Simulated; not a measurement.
# CuAgO2: which magnetic order is lowest, part 2 of 2

Does CuAgO2 prefer parallel or opposed moments?

Plane-wave spin-polarised DFT; first run at LDA with U = 6 eV on Cu d; each input names its own settings.

So far, largest site moment (μB): step 2 (order 1, typed as ferro +) 0.716; step 3 (order 2, typed as antiferro q=(0,1/2,1/2) +−) 0.667; step 4 (run 3 (antiferro q=(0,0,1/2) +−)) 0.678.

In doubt: couplings from runs with rigid moments are approximate, which bears on exchange couplings and what follows from them.

### Step 5. Start 4: antiferro q=(1/2,1/2,1/2) +−

Level of this step: LDA with U = 6 eV on Cu d; plane-wave spin-polarised DFT, collinear, default PAW files, self-consistent single point.

The shells start from the occupation matrices of the lowest run so far, in the hope that the orders share one orbital state.

This order needs a doubled cell of 8 atoms.

This run holds the same structure in another cell (a 6.440 → 12.881 Å, b 6.440 → 12.517 Å, c 12.881 → 12.517 Å, α 27.3 → 13.9°, β 27.3 → 13.6°, γ 27.3 → 13.6°).

Contents of input.yaml:

```yaml
crystal:
  lattice:
    - [3.039101, 1.7546257804, 12.3933333334]
    - [0.0, 1.7546257804, 12.3933333334]
    - [1.5195505, -0.8773128902, 12.3933333334]
  atoms:
    - { symbol: Cu, position: [0.75, 0.5, 0.5], spin: 1.0 }
    - { symbol: Cu, position: [0.25, 0.5, 0.5], spin: -1.0 }
    - { symbol: Ag, position: [0.0, 0.0, 0.0] }
    - { symbol: Ag, position: [0.5, 0.0, 0.0] }
    - { symbol: O, position: [0.9444, 0.1112, 0.1112] }
    - { symbol: O, position: [0.4444, 0.1112, 0.1112] }
    - { symbol: O, position: [0.5556, 0.8888, 0.8888] }
    - { symbol: O, position: [0.0556, 0.8888, 0.8888] }
magnetization:
  spin_polarized: true
kpoints:
  mp_grid: { grid: [6, 12, 12] }
hamiltonian:
  xc: lda
  hubbard:
    occupation_matrices:
      a0_more:
        matrix:
          - [0.9971, 0.0, 0.0, 0.0, 0.0]
          - [0.0, 0.993, 0.0, 0.0, -0.0046]
          - [0.0, 0.0, 0.993, -0.0046, 0.0]
          - [0.0, 0.0, -0.0046, 0.993, 0.0]
          - [0.0, -0.0046, 0.0, 0.0, 0.993]
      a0_less:
        matrix:
          - [0.9946, 0.0, 0.0, 0.0, 0.0]
          - [0.0, 0.7932, 0.0, 0.0, -0.157]
          - [0.0, 0.0, 0.7932, -0.157, 0.0]
          - [0.0, 0.0, -0.157, 0.8725, 0.0]
          - [0.0, -0.157, 0.0, 0.0, 0.8725]
    sites:
      - { site: 0, l: d, u_eff: 6.0, starting_ns: [{ spin: up, occupation_matrix: a0_more }, { spin: down, occupation_matrix: a0_less }] }
      - { site: 1, l: d, u_eff: 6.0, starting_ns: [{ spin: up, occupation_matrix: a0_less }, { spin: down, occupation_matrix: a0_more }] }
scf:
  occupations: { method: fermi_dirac, width: 0.05 }
  lower_state_search: "off"
checkpoint:
  write: ground.run
  compress: false
  write_wavefunctions: false
  write_every: 100000
```

Started as:

```console
$ dft run input.yaml --threads 2 --pin off --max-ram 5120MiB --backend cpu --events-out ev --progress --plain --runs-dir out
```

Numbers of over 12 decimals in the logs are rounded to 6 here.

Output:

```text
[...]
Crystal: 8 atoms, lattice volume = 99.131 Å³
Basis set: ecut = 420 eV, 1931 PW (Γ), FFT grids on a1−a3, a2−a3, a3
Bands: 62, of which v1, the nominal top of the filled ones, is band 50 counted from 1 (49 counted from 0)
Symmetry: 12 space group operations
[...]
k-points: 98 of 864
[...]
Starting moments: Σ|m| = 2 μB on 2 of 8 sites
[...]
Free energy (F): -30237.777731 eV
[...]
Internal energy: -30237.757313 eV  (E = F + TS)
E sigma→0 (E₀):  -30237.767522 eV
Entropy (-TS):   -0.020418 eV (-2.552 meV/atom)
Fermi energy:    10.077918 eV
[...]
--- Specified on-site occupations, and those of the state reported ---
  electrons in the specified blocks: 18.5902 specified, 18.5804 found
[...]
Occupation matrices written to <dir>
[key lines of the parts left out:]
SCF converged after 23 iterations
Magnetization: 0.0000 μB (50.0000 up, 50.0000 down)
```

It took 33 s on 2 threads of Arm Neoverse V2, shared host; peak memory 1.1 GiB.

The run ends antiferromagnetic, with moments up to 0.728 μB, 0.0680 meV an atom above the first run in free energy.

### Step 6. Energies of the orders

Lowest of the starts tried; no proof of the ground state. Ranking, by row:

| typed order | final state | order kept | energy over the lowest (meV an atom) | energy (meV a magnetic atom) | largest moment (μB) | net moment (μB a cell) | atoms |
| --- | --- | --- | --- | --- | --- | --- | --- |
| ferro + | ferromagnetic | yes | 0 | 0 | 0.716 | 1.749 | 4 |
| antiferro q=(1/2,1/2,1/2) +- | antiferromagnetic | yes | 0.068 | 0.272 | 0.728 | 0 | 8 |
| antiferro q=(0,0,1/2) +- | antiferromagnetic | yes | 11.8 | 47.2 | 0.678 | 0 | 8 |
| antiferro q=(0,1/2,1/2) +- | antiferromagnetic | yes | 14.25 | 57.01 | 0.667 | 0 | 8 |

### Step 7. Do the couplings give these energies?

Couplings from a run on the lowest state (rigid moments), the nearest shells, then any above a tenth of the largest J:

| pair | distance (Å) | mean J (meV) | range within the shell (meV) |
| --- | --- | --- | --- |
| Cu–Cu | 3.04 | -3.03 | 0 |
| Cu–Cu | 5.26 | -0.554 | 0 |
| Cu–Cu | 6.08 | -2.56 | 0 |
| Cu–Cu | 6.44 | 0.300 | 0 |
| Cu–Cu | 7.12 | -0.235 | 0 |
| Cu–Cu | 7.74 | 0.00418 | 0 |
| Cu–Cu | 8.04 | -0.0214 | 0 |
| Cu–Cu | 8.86 | 0.168 | 0 |
| Cu–Cu | 9.12 | 0.411 | 0 |

With E = −Σ J e·e over ordered pairs, summed pair by pair out to 11.16 Å, the orders cost (meV a magnetic atom):

| typed order | self-consistent | from the couplings |
| --- | --- | --- |
| ferro + | 0.0 | 0.0 |
| antiferro q=(1/2,1/2,1/2) +- | 0.3 | 3.0 |
| antiferro q=(0,0,1/2) +- | 47.2 | -27.4 |
| antiferro q=(0,1/2,1/2) +- | 57.0 | -20.6 |

### Step 8. Summary of results

- lowest state found: ferromagnetic (typed ferro +)
- largest site moment in that state: 0.716 μB
- net moment a cell in that state: 1.75 μB
- next state: antiferromagnetic, 0.272 meV a magnetic atom higher

**Reading.** Of the runs that finished, the ferromagnetic state from the start «ferro +» lies lowest, with moments up to 0.716 μB, 0.27 meV a magnetic atom below the next, an antiferromagnetic state. The two lowest states lie so close that the mesh, the functional or spin–orbit coupling could swap them. A coupling run on the lowest state with moments reads a negative rotation (-49 meV a cell at q = (0.14, -0.50, -0.14) of its cell, a point of a coarse mesh), so another order, collinear or not, may lie lower; for orders in the ranking the self-consistent energies outweigh this reading. The couplings rank the orders otherwise than the self-consistent runs; why was not tested. The smearing matters: by the energies extrapolated to zero width, «antiferro q=(1/2,1/2,1/2) +−» would come first. These are free energies at a smearing of 0.05 eV; extrapolated to zero width the step to the next state is -1.12 meV a magnetic atom.

**Limits.** Only free energies at a smearing of 0.05 eV are compared; with states at the Fermi level the differences shift at zero width. Only 4 distinct end states were reached, which is no proof of the ground state: further patterns and wavevectors are not in the ranking. The cell is a database entry; whether it is the phase that this substance takes at low temperature was not checked, so the results belong to this structure alone. This state has no gap, for one spin at least. Whether the real crystal is a metal was not checked: correlation or a distortion that this level or cell lacks can open a gap in such compounds, and a U can create order in a metal.

[Logs and program files are shortened in this print: banners, set-up blocks, solver, clock and traceback lines can be left out without a mark of their own.]

[Logs are printed without paths, hosts, clocks, repeated set-up lines and the standing remarks that a program may print on its own settings, such as how far it seeks lower states.]

[Hosts, paths, dates, database ids (printed as entryN), source tags and the programs' standing remarks are cut or masked in the printed files.]

[Where a cell is said to come from a database of computed structures, the database is the Materials Project.]
